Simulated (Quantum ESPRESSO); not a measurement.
# TlCl: valence-band photoemission, part 17 of 20

Aim: the valence spectrum of TlCl from He I to hard X-rays, and which orbitals make each feature.

Quantum ESPRESSO 7.5; DFT, PBE, plane waves, ultrasoft GBRV pseudopotentials, scalar-relativistic (the session's first sound run).

So far. Step 13 (With PBEsol: bands): At this level the gap is 1.94 eV on the path. Step 14 (A coarser DOS mesh: self-consistent run): The run ends at a pressure of 0.49 GPa.

The database entry behind the starting cell differs from later determinations by our own check (0.1 to 0.3 % short, probably kX units), so it need not match the best structure at ambient conditions.

**18. Other settings: levels for the DOS**

Level of this step: DFT, PBE, plane waves, ultrasoft GBRV pseudopotentials, scalar-relativistic; changed: ecutrho = 160.0 (Quantum ESPRESSO).

The levels for the density of states are solved on the fixed potential, without another SCF cycle.

nscf.in reads:

```
&control
  calculation = 'nscf'
  prefix = 'pes'
  outdir = './tmp'
  pseudo_dir = './pp'
  verbosity = 'high'
/
&system
  ibrav = 0
  nat = 2
  ntyp = 2
  ecutwfc = 40.0
  ecutrho = 160.0
  occupations = 'smearing'
  nbnd = 18
  smearing = 'fd'
  degauss = 0.00147
/
&electrons
  conv_thr = 1.2e-08
  mixing_beta = 0.5
  electron_maxstep = 120
  diago_full_acc = .true.
/
ATOMIC_SPECIES
Tl 204.3800 tl_pbe_v1.2.uspp.F.UPF
Cl 35.4500 cl_pbe_v1.4.uspp.F.UPF
CELL_PARAMETERS angstrom
 3.834000000 0.000000000 0.000000000
 0.000000000 3.834000000 0.000000000
 0.000000000 0.000000000 3.834000000
ATOMIC_POSITIONS crystal
Tl 0.000000000 0.000000000 0.000000000
Cl 0.500000000 0.500000000 0.500000000
K_POINTS automatic
12 12 12 0 0 0
```

On the command line:

```console
> OMP_NUM_THREADS=1 mpirun -n 4 pw.x -nk 4 -in nscf.in > nscf.out
```

Output:

```text
[banner, memory and clock lines left out]
Program PWSCF v.7.5 starts

          URL

     Atomic positions and unit cell read from directory:
     ./tmp/pes.save/

     Message from routine setup:
     using ibrav=0 with symmetry is DISCOURAGED, use correct ibrav instead

     G-vector sticks info

     bravais-lattice index     =            0
     lattice parameter (alat)  =       7.2452  a.u.
     unit-cell volume          =     380.3233 (a.u.)^3
     number of atoms/cell      =            2
     number of atomic types    =            2
     number of electrons       =        20.00
     number of Kohn-Sham states=           18
     kinetic-energy cutoff     =      40.0000  Ry
     charge density cutoff     =     160.0000  Ry
     Exchange-correlation=  SLA  PW   PBX  PBC
                           (   1   4   3   4   0   0   0)

     celldm(1)=   7.245210  celldm(2)=   0.000000  celldm(3)=   0.000000
     celldm(4)=   0.000000  celldm(5)=   0.000000  celldm(6)=   0.000000

     crystal axes: (cart. coord. in units of alat)
               a(1) = (   1.000000   0.000000   0.000000 )
               a(2) = (   0.000000   1.000000   0.000000 )
               a(3) = (   0.000000   0.000000   1.000000 )

     reciprocal axes: (cart. coord. in units 2 pi/alat)
               b(1) = (  1.000000  0.000000  0.000000 )
               b(2) = (  0.000000  1.000000  0.000000 )
               b(3) = (  0.000000  0.000000  1.000000 )

     PseudoPot. # 1 for Tl read from file:
     ./pp/tl_pbe_v1.2.uspp.F.UPF
     Pseudo is Ultrasoft + core correction, Zval = 13.0
     Generated by new atomic code, or converted to UPF format
     Using radial grid of  899 points,  6 beta functions with:
                l(1) =   0
                l(2) =   0
                l(3) =   1
                l(4) =   1
                l(5) =   2
                l(6) =   2
     Q(r) pseudized with  6 coefficients,  rinner =    1.100   1.100   1.100
                                                       1.100   1.100

     PseudoPot. # 2 for Cl read from file:
     ./pp/cl_pbe_v1.4.uspp.F.UPF
     Pseudo is Ultrasoft + core correction, Zval =  7.0
     Generated by new atomic code, or converted to UPF format
     Using radial grid of  909 points,  6 beta functions with:
                l(1) =   0
                l(2) =   0
                l(3) =   1
                l(4) =   1
                l(5) =   2
                l(6) =   2
     Q(r) pseudized with  8 coefficients,  rinner =    1.300   1.300   1.300
                                                       1.300   1.300

     atomic species   valence    mass     pseudopotential
     Tl               13.00   204.38000     Tl( 1.00)
     Cl                7.00    35.45000     Cl( 1.00)

     48 Sym. Ops., with inversion, found

                                    s                        frac. trans.

      isym =  1     identity

 cryst.   s( 1) = (     1          0          0      )
                  (     0          1          0      )
                  (     0          0          1      )

 cart.    s( 1) = (  1.0000000  0.0000000  0.0000000 )
                  (  0.0000000  1.0000000  0.0000000 )
                  (  0.0000000  0.0000000  1.0000000 )

      isym =  2     180 deg rotation - cart. axis [0,0,1]

 cryst.   s( 2) = (    -1          0          0      )
                  (     0         -1          0      )
                  (     0          0          1      )

 cart.    s( 2) = ( -1.0000000  0.0000000  0.0000000 )
                  (  0.0000000 -1.0000000  0.0000000 )
                  (  0.0000000  0.0000000  1.0000000 )

      isym =  3     180 deg rotation - cart. axis [0,1,0]

 cryst.   s( 3) = (    -1          0          0      )
                  (     0          1          0      )
                  (     0          0         -1      )

 cart.    s( 3) = ( -1.0000000  0.0000000  0.0000000 )
                  (  0.0000000  1.0000000  0.0000000 )
                  (  0.0000000  0.0000000 -1.0000000 )

      isym =  4     180 deg rotation - cart. axis [1,0,0]

 cryst.   s( 4) = (     1          0          0      )
                  (     0         -1          0      )
                  (     0          0         -1      )

 cart.    s( 4) = (  1.0000000  0.0000000  0.0000000 )
                  (  0.0000000 -1.0000000  0.0000000 )
                  (  0.0000000  0.0000000 -1.0000000 )

      isym =  5     180 deg rotation - cart. axis [1,1,0]

 cryst.   s( 5) = (     0          1          0      )
[...]
cart.    s( 5) = (  0.0000000  1.0000000  0.0000000 )
[...]
isym =  6     180 deg rotation - cart. axis [1,-1,0]

 cryst.   s( 6) = (     0         -1          0      )
[...]
cart.    s( 6) = (  0.0000000 -1.0000000  0.0000000 )
[...]
isym =  7      90 deg rotation - cart. axis [0,0,-1]

 cryst.   s( 7) = (     0         -1          0      )
[...]
cart.    s( 7) = (  0.0000000  1.0000000  0.0000000 )
[...]
isym =  8      90 deg rotation - cart. axis [0,0,1]

 cryst.   s( 8) = (     0          1          0      )
[...]
cart.    s( 8) = (  0.0000000 -1.0000000  0.0000000 )
[...]
isym =  9     180 deg rotation - cart. axis [1,0,1]

 cryst.   s( 9) = (     0          0          1      )
[...]
cart.    s( 9) = (  0.0000000  0.0000000  1.0000000 )
[...]
isym = 10     180 deg rotation - cart. axis [-1,0,1]

 cryst.   s(10) = (     0          0         -1      )
[...]
cart.    s(10) = (  0.0000000  0.0000000 -1.0000000 )
[...]
isym = 11      90 deg rotation - cart. axis [0,1,0]

 cryst.   s(11) = (     0          0         -1      )
[...]
cart.    s(11) = (  0.0000000  0.0000000  1.0000000 )
[...]
isym = 12      90 deg rotation - cart. axis [0,-1,0]

 cryst.   s(12) = (     0          0          1      )
[...]
cart.    s(12) = (  0.0000000  0.0000000 -1.0000000 )
[...]
isym = 13     180 deg rotation - cart. axis [0,1,1]

 cryst.   s(13) = (    -1          0          0      )
[...]
cart.    s(13) = ( -1.0000000  0.0000000  0.0000000 )
[...]
isym = 14     180 deg rotation - cart. axis [0,1,-1]

 cryst.   s(14) = (    -1          0          0      )
[...]
cart.    s(14) = ( -1.0000000  0.0000000  0.0000000 )
[...]
isym = 15      90 deg rotation - cart. axis [-1,0,0]

[...]
ethr =  6.00E-11,  avg # of iterations = 63.1

     End of band structure calculation

          k = 0.0000 0.0000 0.0000 (  1647 PWs)   bands (ev):

    -8.3990  -4.5563  -4.5563  -4.3113  -4.3113  -4.3113   0.8203   3.8549
     3.8549   3.8549  13.1972  13.1972  13.1985  13.1985  13.1985  17.9029
    19.3050  19.3050

     occupation numbers
     1.0000   1.0000   1.0000   1.0000   1.0000   1.0000   1.0000   1.0000
     1.0000   1.0000   0.0000   0.0000   0.0000   0.0000   0.0000   0.0000
     0.0000   0.0000

          k = 0.0000 0.0000 0.0833 (  1643 PWs)   bands (ev):

    -8.3831  -4.5550  -4.5446  -4.3168  -4.3168  -4.3109   0.7547   3.8819
     3.8819   3.9118  12.2055  13.1128  13.1128  13.2389  13.9875  18.3088
    19.2450  19.2450

     occupation numbers
     1.0000   1.0000   1.0000   1.0000   1.0000   1.0000   1.0000   1.0000
     1.0000   1.0000   0.0000   0.0000   0.0000   0.0000   0.0000   0.0000
     0.0000   0.0000

          k = 0.0000 0.0000 0.1667 (  1631 PWs)   bands (ev):

    -8.3392  -4.5523  -4.5121  -4.3317  -4.3317  -4.3093   0.5809   3.9570
     3.9570   4.0817  11.0265  12.8785  12.8785  13.3614  14.8100  19.1899
    19.2152  19.2152

     occupation numbers
     1.0000   1.0000   1.0000   1.0000   1.0000   1.0000   1.0000   1.0000
     1.0000   1.0000   0.0000   0.0000   0.0000   0.0000   0.0000   0.0000
     0.0000   0.0000

          k = 0.0000 0.0000 0.2500 (  1639 PWs)   bands (ev):

    -8.2775  -4.5491  -4.4694  -4.3521  -4.3521  -4.3078   0.3546   4.0628
     4.0628   4.3619   9.8215  12.5604  12.5604  13.5546  15.8270  18.5844
    19.2853  19.3828

     occupation numbers
     1.0000   1.0000   1.0000   1.0000   1.0000   1.0000   1.0000   1.0000
     1.0000   1.0000   0.0000   0.0000   0.0000   0.0000   0.0000   0.0000
     0.0000   0.0000

          k = 0.0000 0.0000 0.3333 (  1630 PWs)   bands (ev):

[...]
19.2750  19.7843

     occupation numbers
[...]
0.0000   0.0000

          k = 0.0000 0.0000 0.4167 (  1630 PWs)   bands (ev):

[...]
19.2673  20.3952

     occupation numbers
[...]
0.0000   0.0000

          k = 0.0000 0.0000-0.5000 (  1622 PWs)   bands (ev):

[...]
19.2905  20.3994

     occupation numbers
[...]
0.0000   0.0000

          k = 0.0000 0.0833 0.0833 (  1637 PWs)   bands (ev):

[...]
occupation numbers
[...]
k = 0.0000 0.0833 0.1667 (  1626 PWs)   bands (ev):

[...]
occupation numbers
[...]
k = 0.0000 0.0833 0.2500 (  1627 PWs)   bands (ev):

[...]
occupation numbers
[...]
k = 0.0000 0.0833 0.3333 (  1632 PWs)   bands (ev):

[...]
occupation numbers
[...]
k = 0.0000 0.0833 0.4167 (  1630 PWs)   bands (ev):

[...]
occupation numbers
[...]
k = 0.0000 0.0833-0.5000 (  1626 PWs)   bands (ev):

[...]
occupation numbers
[...]
k = 0.0000 0.1667 0.1667 (  1638 PWs)   bands (ev):

[...]
occupation numbers
[...]
k = 0.0000 0.1667 0.2500 (  1621 PWs)   bands (ev):

[...]
occupation numbers
[...]
k = 0.0000 0.1667 0.3333 (  1627 PWs)   bands (ev):

[...]
occupation numbers
[...]
k = 0.0000 0.1667 0.4167 (  1621 PWs)   bands (ev):

[...]
k = 0.0000 0.1667-0.5000 (  1622 PWs)   bands (ev):

[...]
k = 0.0000 0.2500 0.2500 (  1628 PWs)   bands (ev):

[...]
k = 0.0000 0.2500-0.5000 (  1624 PWs)   bands (ev):

[...]
k = 0.0000 0.3333-0.5000 (  1622 PWs)   bands (ev):

[...]
k = 0.0000 0.4167-0.5000 (  1624 PWs)   bands (ev):

[...]
k = 0.0000-0.5000-0.5000 (  1628 PWs)   bands (ev):

[...]
k = 0.0833 0.0833-0.5000 (  1626 PWs)   bands (ev):

[...]
k = 0.0833 0.1667-0.5000 (  1624 PWs)   bands (ev):

[...]
k = 0.0833 0.2500-0.5000 (  1622 PWs)   bands (ev):

[...]
k = 0.0833 0.3333-0.5000 (  1620 PWs)   bands (ev):

[...]
k = 0.0833 0.4167-0.5000 (  1632 PWs)   bands (ev):

[...]
k = 0.0833-0.5000-0.5000 (  1640 PWs)   bands (ev):

[...]
k = 0.1667 0.1667-0.5000 (  1622 PWs)   bands (ev):

[...]
k = 0.1667 0.2500-0.5000 (  1626 PWs)   bands (ev):

[...]
k = 0.1667 0.3333-0.5000 (  1626 PWs)   bands (ev):

[...]
k = 0.1667 0.4167-0.5000 (  1630 PWs)   bands (ev):

[...]
k = 0.1667-0.5000-0.5000 (  1616 PWs)   bands (ev):

[...]
k = 0.2500 0.2500 0.4167 (  1623 PWs)   bands (ev):

[...]
k = 0.2500 0.2500-0.5000 (  1622 PWs)   bands (ev):

[...]
k = 0.2500 0.3333 0.3333 (  1627 PWs)   bands (ev):

[...]
k = 0.2500 0.3333 0.4167 (  1634 PWs)   bands (ev):

[...]
k = 0.2500 0.3333-0.5000 (  1626 PWs)   bands (ev):

[...]
k = 0.2500 0.4167 0.4167 (  1623 PWs)   bands (ev):

[...]
k = 0.2500 0.4167-0.5000 (  1628 PWs)   bands (ev):

[...]
k = 0.2500-0.5000-0.5000 (  1624 PWs)   bands (ev):

[...]
k = 0.3333 0.3333 0.3333 (  1628 PWs)   bands (ev):

[...]
k = 0.3333 0.3333 0.4167 (  1618 PWs)   bands (ev):

[...]
k = 0.3333 0.3333-0.5000 (  1626 PWs)   bands (ev):

[...]
occupation numbers
[...]
k = 0.3333 0.4167 0.4167 (  1625 PWs)   bands (ev):

[...]
occupation numbers
[...]
k = 0.3333 0.4167-0.5000 (  1618 PWs)   bands (ev):

[...]
occupation numbers
[...]
k = 0.3333-0.5000-0.5000 (  1620 PWs)   bands (ev):

[...]
occupation numbers
[...]
k = 0.4167 0.4167 0.4167 (  1622 PWs)   bands (ev):

[...]
22.0201  22.0201

     occupation numbers
[...]
0.0000   0.0000

          k = 0.4167 0.4167-0.5000 (  1618 PWs)   bands (ev):

[...]
21.8444  22.2100

     occupation numbers
[...]
0.0000   0.0000

          k = 0.4167-0.5000-0.5000 (  1612 PWs)   bands (ev):

    -7.8611  -4.4846  -4.4846  -4.4814  -4.2559  -4.2414   3.0903   3.2848
     3.2848   3.4234   8.0747   8.0747   8.2239  17.7143  18.1340  18.1340
    21.8237  22.0019

     occupation numbers
     1.0000   1.0000   1.0000   1.0000   1.0000   1.0000   1.0000   1.0000
     1.0000   1.0000   0.0000   0.0000   0.0000   0.0000   0.0000   0.0000
     0.0000   0.0000

          k =-0.5000-0.5000-0.5000 (  1640 PWs)   bands (ev):

    -7.8473  -4.4933  -4.4933  -4.4933  -4.2414  -4.2414   3.2159   3.3680
     3.3680   3.3680   7.9202   7.9202   7.9202  18.2362  18.2362  18.2362
    21.8514  21.8514

     occupation numbers
     1.0000   1.0000   1.0000   1.0000   1.0000   1.0000   1.0000   1.0000
     1.0000   1.0000   0.0000   0.0000   0.0000   0.0000   0.0000   0.0000
     0.0000   0.0000

     the Fermi energy is     6.9055 ev
     (compare with:     7.0178 eV, computed in scf)

     XML data file, pseudopotentials, collected wavefunctions

                                        0.00s GPU  (    1406 calls)
```

The job ended after 12 s (4 MPI ranks of Arm Neoverse V1, shared host; 46 s of CPU time).

The run finished with changed settings (ecutrho = 160.0); it serves as a test.

(Part 17 of 20 ends here.)

[Logs are printed without paths, hosts, clocks, repeated set-up lines and the standing remarks that a program may print on its own settings, such as how far it seeks lower states.]

[Hosts, paths, dates, database ids (printed as entryN), source tags and the programs' standing remarks are cut or masked in the printed files.]

[Maps of the electrostatic potential energy from the unnamed code leave out the sawtooth potential of an applied field or a dipole correction, so their vacuum need not be flat; work functions include it.]

[Peak lists hold at most the 14 tallest peaks of each spectrum; further lines can be left out.]
